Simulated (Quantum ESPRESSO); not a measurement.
# Grüneisen parameters and expansion of Be2C (Fm-3m), part 3 of 8

Aim: how the vibrations of Be2C shift with volume, and the expansion that follows.

Experimental results on record:
- heat capacity C_P per formula unit 43.3 J/mol/K near room temperature (given in “High-Throughput Prediction of Finite-Temperature Properties using the Quasi-Harmonic Approximation”, 2016, arXiv:1603.06924)

Quantum ESPRESSO 7.5; DFT PBE, scalar-relativistic, plane waves, SSSP efficiency pseudopotentials.

So far. Step 2 (A first coarse run): The start is under 0.31 GPa at this level and looks like an insulator or semiconductor on this mesh. Step 3 (Finding the static equilibrium): After the last step pw.x solved the final cell once more on a basis chosen for it, which moves the energy without moving the atoms.

The database entry behind the starting cell differs from later determinations by our own check (0.1 to 0.3 % short, probably kX units), so it need not match the best structure at ambient conditions.

**4. Ground state at this cell**

A tight ground state at this cell gives the energy of this member; its pressure is the stress at this cutoff, which can carry an offset from the finite basis.

Input file scf.in:

```
&CONTROL
  calculation = 'scf'
  prefix      = 'x'
  outdir      = './tmp'
  pseudo_dir  = './pseudo'
  tprnfor     = .true.
  tstress     = .true.
/
&SYSTEM
  ibrav       = 0
  nat         = 3
  ntyp        = 2
  ecutwfc     = 60.0
  ecutrho     = 480.0
  occupations = 'fixed'
  nbnd        = 8
/
&ELECTRONS
  conv_thr         = 1.0d-12
  mixing_beta      = 0.7
  electron_maxstep = 100
/
ATOMIC_SPECIES
 Be      9.0122  Be.upf
 C      12.0110  C.upf
CELL_PARAMETERS angstrom
     0.000000000    2.166088157    2.166088157
     2.166088157    0.000000000    2.166088157
     2.166088157    2.166088157    0.000000000
ATOMIC_POSITIONS crystal
 Be     0.250000000   0.250000000   0.250000000
 Be     0.750000000   0.750000000   0.750000000
 C      0.000000000   0.000000000   0.000000000
K_POINTS automatic
 12 12 12 0 0 0
```

The run is started by

```console
$ OMP_NUM_THREADS=1 mpirun -n 8 pw.x -nk 8 -in scf.in > scf.out
```

The program printed:

```text
[banner, memory and clock lines left out]
Program PWSCF v.7.5

     file C.upf: wavefunction(s)  2S 2P renormalized
     Message from routine setup:
     using ibrav=0 with symmetry is DISCOURAGED, use correct ibrav instead

     G-vector sticks info

     bravais-lattice index     =            0
     lattice parameter (alat)  =       5.7888  a.u.
     unit-cell volume          =     137.1687 (a.u.)^3
     number of atoms/cell      =            3
     number of atomic types    =            2
     number of electrons       =        12.00
     number of Kohn-Sham states=            8
     kinetic-energy cutoff     =      60.0000  Ry
     charge density cutoff     =     480.0000  Ry
     scf convergence threshold =      1.0E-12
     mixing beta               =       0.7000
     number of iterations used =            8  plain     mixing
     Exchange-correlation= SLA  PW   PBX  PBC
                           (   1   4   3   4   0   0   0)

     celldm(1)=   5.788819  celldm(2)=   0.000000  celldm(3)=   0.000000
     celldm(4)=   0.000000  celldm(5)=   0.000000  celldm(6)=   0.000000

     crystal axes: (cart. coord. in units of alat)
               a(1) = (   0.000000   0.707107   0.707107 )
               a(2) = (   0.707107   0.000000   0.707107 )
               a(3) = (   0.707107   0.707107   0.000000 )

     reciprocal axes: (cart. coord. in units 2 pi/alat)
               b(1) = ( -0.707107  0.707107  0.707107 )
               b(2) = (  0.707107 -0.707107  0.707107 )
               b(3) = (  0.707107  0.707107 -0.707107 )

     PseudoPot. # 1 for Be read from file:
     ./pseudo/Be.upf
     Pseudo is Ultrasoft, Zval =  4.0
     Using radial grid of  769 points,  6 beta functions with:
                l(1) =   0
                l(2) =   0
                l(3) =   0
                l(4) =   1
                l(5) =   1
                l(6) =   2
     Q(r) pseudized with 10 coefficients,  rinner =    1.000   1.000   1.000
                                                       1.000   1.000

     PseudoPot. # 2 for C  read from file:
     ./pseudo/C.upf
     Pseudo is Projector augmented-wave + core cor, Zval =  4.0
     Shape of augmentation charge: PSQ
     Using radial grid of 1073 points,  4 beta functions with:
                l(1) =   0
                l(2) =   0
                l(3) =   1
                l(4) =   1
     Q(r) pseudized with 0 coefficients

     atomic species   valence    mass     pseudopotential
     Be                4.00     9.01220     Be( 1.00)
     C                 4.00    12.01100     C ( 1.00)

     48 Sym. Ops., with inversion, found

   Cartesian axes

     site n.     atom                  positions (alat units)
         1        Be     tau(   1) = (   0.3535534   0.3535534   0.3535534  )
         2        Be     tau(   2) = (   1.0606602   1.0606602   1.0606602  )
         3        C      tau(   3) = (   0.0000000   0.0000000   0.0000000  )

     number of k points=    72
                       cart. coord. in units 2pi/alat
        k(    1) = (   0.0000000   0.0000000   0.0000000), wk =   0.0011574
        k(    2) = (   0.0589256   0.0589256  -0.0589256), wk =   0.0092593
        k(    3) = (   0.1178511   0.1178511  -0.1178511), wk =   0.0092593
        k(    4) = (   0.1767767   0.1767767  -0.1767767), wk =   0.0092593
        k(    5) = (   0.2357023   0.2357023  -0.2357023), wk =   0.0092593
        k(    6) = (   0.2946278   0.2946278  -0.2946278), wk =   0.0092593
        k(    7) = (  -0.3535534  -0.3535534   0.3535534), wk =   0.0046296
        k(    8) = (   0.1178511   0.0000000  -0.0000000), wk =   0.0069444
        k(    9) = (   0.1767767   0.0589256  -0.0589256), wk =   0.0277778
        k(   10) = (   0.2357023   0.1178511  -0.1178511), wk =   0.0277778
        k(   11) = (   0.2946278   0.1767767  -0.1767767), wk =   0.0277778
        k(   12) = (   0.3535534   0.2357023  -0.2357023), wk =   0.0277778
        k(   13) = (  -0.2946278  -0.4124790   0.4124790), wk =   0.0277778
        k(   14) = (  -0.2357023  -0.3535534   0.3535534), wk =   0.0277778
        k(   15) = (  -0.1767767  -0.2946278   0.2946278), wk =   0.0277778
        k(   16) = (  -0.1178511  -0.2357023   0.2357023), wk =   0.0277778
[...]
k(   65) = (  -0.2357023  -0.4714045   0.7071068), wk =   0.0277778
        k(   66) = (  -0.1767767  -0.4124790   0.6481812), wk =   0.0555556
        k(   67) = (  -0.1178511  -0.3535534   0.5892557), wk =   0.0277778
        k(   68) = (  -0.1178511  -0.4714045   0.7071068), wk =   0.0277778
        k(   69) = (  -0.0589256  -0.4124790   0.6481812), wk =   0.0555556
        k(   70) = (   0.0000000  -0.3535534   0.5892557), wk =   0.0277778
        k(   71) = (  -0.7071068   0.2357023   0.0000000), wk =   0.0138889
        k(   72) = (  -0.7071068   0.3535534   0.0000000), wk =   0.0069444

     Dense  grid:    24309 G-vectors     FFT dimensions: (  45,  45,  45)

     Smooth grid:     8609 G-vectors     FFT dimensions: (  30,  30,  30)

     Check: negative core charge=   -0.000002

     Initial potential from superposition of free atoms

     starting charge      11.9996, renormalised to      12.0000
     Starting wfcs are   14 randomized atomic wfcs
     Checking if some PAW data can be deallocated...

     per-process dynamical memory:    25.4 Mb

     Self-consistent Calculation

     iteration #  1     ecut=    60.00 Ry     beta= 0.70
     Davidson diagonalization with overlap
     ethr =  1.00E-02,  avg # of iterations =  2.0

     total energy              =     -74.89320036 Ry
     estimated scf accuracy    <       0.25800382 Ry

     iteration #  2     ecut=    60.00 Ry     beta= 0.70
     Davidson diagonalization with overlap
     ethr =  2.15E-03,  avg # of iterations =  2.3

     total energy              =     -74.97506863 Ry
     estimated scf accuracy    <       0.09379731 Ry

     iteration #  3     ecut=    60.00 Ry     beta= 0.70
     Davidson diagonalization with overlap
     ethr =  7.82E-04,  avg # of iterations =  2.0

     total energy              =     -74.98699135 Ry
     estimated scf accuracy    <       0.00221501 Ry

     iteration #  4     ecut=    60.00 Ry     beta= 0.70
     Davidson diagonalization with overlap
     ethr =  1.85E-05,  avg # of iterations =  4.6

     total energy              =     -74.98796053 Ry
     estimated scf accuracy    <       0.00209330 Ry

     iteration #  5     ecut=    60.00 Ry     beta= 0.70
     Davidson diagonalization with overlap
     ethr =  1.74E-05,  avg # of iterations =  2.0

     total energy              =     -74.98817576 Ry
     estimated scf accuracy    <       0.00008015 Ry

[...]
iteration # 17     ecut=    60.00 Ry     beta= 0.70
     Davidson diagonalization with overlap
     ethr =  1.00E-13,  avg # of iterations =  1.9

     End of self-consistent calculation

          k = 0.0000 0.0000 0.0000 (  1067 PWs)   bands (ev):

   -89.3991 -89.3628  -4.9785  10.0351  10.0351  10.0351  14.1831  14.1831

          k = 0.0589 0.0589-0.0589 (  1067 PWs)   bands (ev):

   -89.3984 -89.3634  -4.8679   9.0599   9.8161   9.8161  14.5033  14.5033

          k = 0.1179 0.1179-0.1179 (  1067 PWs)   bands (ev):

   -89.3965 -89.3651  -4.5391   7.1849   9.3468   9.3468  15.1510  15.1510

          k = 0.1768 0.1768-0.1768 (  1077 PWs)   bands (ev):

   -89.3936 -89.3679  -4.0035   5.2161   8.8739   8.8739  15.5340  15.5340

          k = 0.2357 0.2357-0.2357 (  1089 PWs)   bands (ev):

   -89.3897 -89.3716  -3.2956   3.4113   8.5084   8.5084  15.4281  15.4281

          k = 0.2946 0.2946-0.2946 (  1077 PWs)   bands (ev):

   -89.3853 -89.3759  -2.5334   1.9690   8.2852   8.2852  15.1718  15.1718

          k =-0.3536-0.3536 0.3536 (  1068 PWs)   bands (ev):

   -89.3806 -89.3806  -2.1249   1.3307   8.2108   8.2108  15.0583  15.0583

          k = 0.1179 0.0000-0.0000 (  1066 PWs)   bands (ev):

   -89.3982 -89.3636  -4.8313   9.3448   9.3448   9.5397  14.2832  15.0171

          k = 0.1768 0.0589-0.0589 (  1062 PWs)   bands (ev):

   -89.3968 -89.3649  -4.5758   7.8050   8.7593   9.4138  14.6281  15.7836

          k = 0.2357 0.1179-0.1179 (  1077 PWs)   bands (ev):

   -89.3943 -89.3673  -4.1094   5.8893   8.2633   9.0441  15.1167  16.3120

          k = 0.2946 0.1768-0.1768 (  1079 PWs)   bands (ev):

   -89.3908 -89.3706  -3.4566   4.0465   7.9406   8.5693  15.1268  16.3038

          k = 0.3536 0.2357-0.2357 (  1081 PWs)   bands (ev):

   -89.3866 -89.3746  -2.6954   2.4771   7.8171   8.1253  14.9553  15.9657

          k =-0.2946-0.4125 0.4125 (  1080 PWs)   bands (ev):

   -89.3821 -89.3790  -2.1046   1.5105   7.7846   7.8903  14.9448  15.6383

          k =-0.2357-0.3536 0.3536 (  1076 PWs)   bands (ev):

   -89.3836 -89.3775  -2.2474   1.7281   7.5923   8.1410  15.1671  15.4913

          k =-0.1768-0.2946 0.2946 (  1077 PWs)   bands (ev):

   -89.3880 -89.3732  -2.9507   2.9524   7.5791   8.5371  15.5316  15.5626

          k =-0.1179-0.2357 0.2357 (  1071 PWs)   bands (ev):

   -89.3920 -89.3694  -3.6916   4.6315   7.7621   9.0314  15.5525  15.9156

          k =-0.0589-0.1768 0.1768 (  1073 PWs)   bands (ev):

[...]
k =-0.0000-0.1179 0.1179 (  1063 PWs)   bands (ev):

[...]
k = 0.2357 0.0000-0.0000 (  1066 PWs)   bands (ev):

[...]
k = 0.2946 0.0589-0.0589 (  1071 PWs)   bands (ev):

[...]
k = 0.3536 0.1179-0.1179 (  1079 PWs)   bands (ev):

[...]
k = 0.4125 0.1768-0.1768 (  1079 PWs)   bands (ev):

[...]
k =-0.2357-0.4714 0.4714 (  1079 PWs)   bands (ev):

[...]
k =-0.1768-0.4125 0.4125 (  1078 PWs)   bands (ev):

[...]
k =-0.1179-0.3536 0.3536 (  1072 PWs)   bands (ev):

[...]
k =-0.0589-0.2946 0.2946 (  1077 PWs)   bands (ev):

[...]
k = 0.0000-0.2357 0.2357 (  1073 PWs)   bands (ev):

[...]
k = 0.3536 0.0000 0.0000 (  1062 PWs)   bands (ev):

[...]
k = 0.4125 0.0589-0.0589 (  1069 PWs)   bands (ev):

[...]
k = 0.4714 0.1179-0.1179 (  1074 PWs)   bands (ev):

[...]
k =-0.1768-0.5303 0.5303 (  1082 PWs)   bands (ev):

[...]
k =-0.1179-0.4714 0.4714 (  1083 PWs)   bands (ev):

[...]
k =-0.0589-0.4125 0.4125 (  1084 PWs)   bands (ev):

[...]
k = 0.0000-0.3536 0.3536 (  1081 PWs)   bands (ev):

[...]
k = 0.4714 0.0000-0.0000 (  1078 PWs)   bands (ev):

[...]
k = 0.5303 0.0589-0.0589 (  1068 PWs)   bands (ev):

[...]
k =-0.1179-0.5893 0.5893 (  1074 PWs)   bands (ev):

[...]
k =-0.0589-0.5303 0.5303 (  1083 PWs)   bands (ev):

[...]
k = 0.5893 0.0000-0.0000 (  1082 PWs)   bands (ev):

[...]
k = 0.0000-0.5893 0.5893 (  1087 PWs)   bands (ev):

[...]
k =-0.7071 0.0000 0.0000 (  1090 PWs)   bands (ev):

[...]
k = 0.2357 0.1179 0.0000 (  1067 PWs)   bands (ev):

[...]
k = 0.2946 0.1768-0.0589 (  1077 PWs)   bands (ev):

[...]
k = 0.3536 0.2357-0.1179 (  1076 PWs)   bands (ev):

[...]
k = 0.3536 0.1179 0.0000 (  1066 PWs)   bands (ev):

[...]
k = 0.4125 0.1768-0.0589 (  1069 PWs)   bands (ev):

[...]
k = 0.0000-0.2357 0.3536 (  1074 PWs)   bands (ev):

[...]
k = 0.4714 0.1179-0.0000 (  1067 PWs)   bands (ev):

[...]
k =-0.1179-0.5893 0.7071 (  1076 PWs)   bands (ev):

[...]
k =-0.0589-0.5303 0.6482 (  1079 PWs)   bands (ev):

[...]
k =-0.0000-0.4714 0.5893 (  1088 PWs)   bands (ev):

[...]
k =-0.7071 0.1179-0.0000 (  1080 PWs)   bands (ev):

[...]
k =-0.2357-0.4714 0.7071 (  1072 PWs)   bands (ev):

   -89.3866 -89.3745  -2.3169   3.7296   5.2883   6.6799  15.0138  17.1218

          k =-0.1768-0.4125 0.6482 (  1073 PWs)   bands (ev):

   -89.3836 -89.3774  -1.6948   2.9391   5.0008   6.0555  15.3206  17.3156

          k =-0.1179-0.3536 0.5893 (  1084 PWs)   bands (ev):

   -89.3805 -89.3805  -1.3942   2.5337   5.0198   5.7572  15.4155  17.2077

          k =-0.1179-0.4714 0.7071 (  1080 PWs)   bands (ev):

   -89.3843 -89.3766  -1.5109   3.4506   4.8335   5.1008  14.2950  17.4722

          k =-0.0589-0.4125 0.6482 (  1080 PWs)   bands (ev):

   -89.3820 -89.3789  -1.1799   3.2439   4.3110   4.9565  15.0571  18.3512

          k = 0.0000-0.3536 0.5893 (  1077 PWs)   bands (ev):

   -89.3813 -89.3797  -1.2635   3.0883   4.2804   5.3729  15.5206  17.8006

          k =-0.7071 0.2357 0.0000 (  1080 PWs)   bands (ev):

   -89.3835 -89.3774  -1.1450   3.6857   4.1241   4.6781  14.0568  17.5965

          k =-0.7071 0.3536 0.0000 (  1084 PWs)   bands (ev):

   -89.3804 -89.3804  -1.0557   3.7941   4.1457   4.1457  15.7467  18.1707

     highest occupied, lowest unoccupied level (ev):    10.0351   11.2001

!    total energy              =     -74.98823017 Ry
     estimated scf accuracy    <          2.8E-13 Ry

     The total energy is the sum of the following terms:
     one-electron contribution =     -26.89089796 Ry
     hartree contribution      =      10.44066796 Ry
     xc contribution           =     -14.96669315 Ry
     ewald contribution        =     -37.41085835 Ry
     one-center paw contrib.   =      -6.16044867 Ry

     convergence has been achieved in  17 iterations

     Forces acting on atoms (cartesian axes, Ry/au):

     atom    1 type  1   force =     0.00000000   -0.00000000   -0.00000000
     atom    2 type  1   force =     0.00000000    0.00000000   -0.00000000
     atom    3 type  2   force =     0.00000000   -0.00000000   -0.00000000

     Total force =     0.000000     Total SCF correction =     0.000000

     Computing stress (Cartesian axis) and pressure

          total   stress  (Ry/bohr**3)                   (kbar)     P=        0.00
   0.00000003   0.00000000   0.00000000            0.00        0.00        0.00
   0.00000000   0.00000003   0.00000000            0.00        0.00        0.00
   0.00000000   0.00000000   0.00000003            0.00        0.00        0.00

     XML data file, charge density, pseudopotentials, collected wavefunctions
```

Wall time 5.2 s (8 MPI ranks of Arm Neoverse V1, shared host).

This step gave:

```
pressure : 0 GPa
```

On a basis chosen for the relaxed cell the pressure is 0 GPa, small enough for phonons.

(Part 3 of 8 ends here.)

[Logs are printed without paths, hosts, clocks, repeated set-up lines and the standing remarks that a program may print on its own settings, such as how far it seeks lower states.]

[Hosts, paths, dates, database ids (printed as entryN), source tags and the programs' standing remarks are cut or masked in the printed files.]

[A step with changed settings may run another functional than the one named; its input shows which.]

[Of the runs on displaced cells, only some may be shown.]
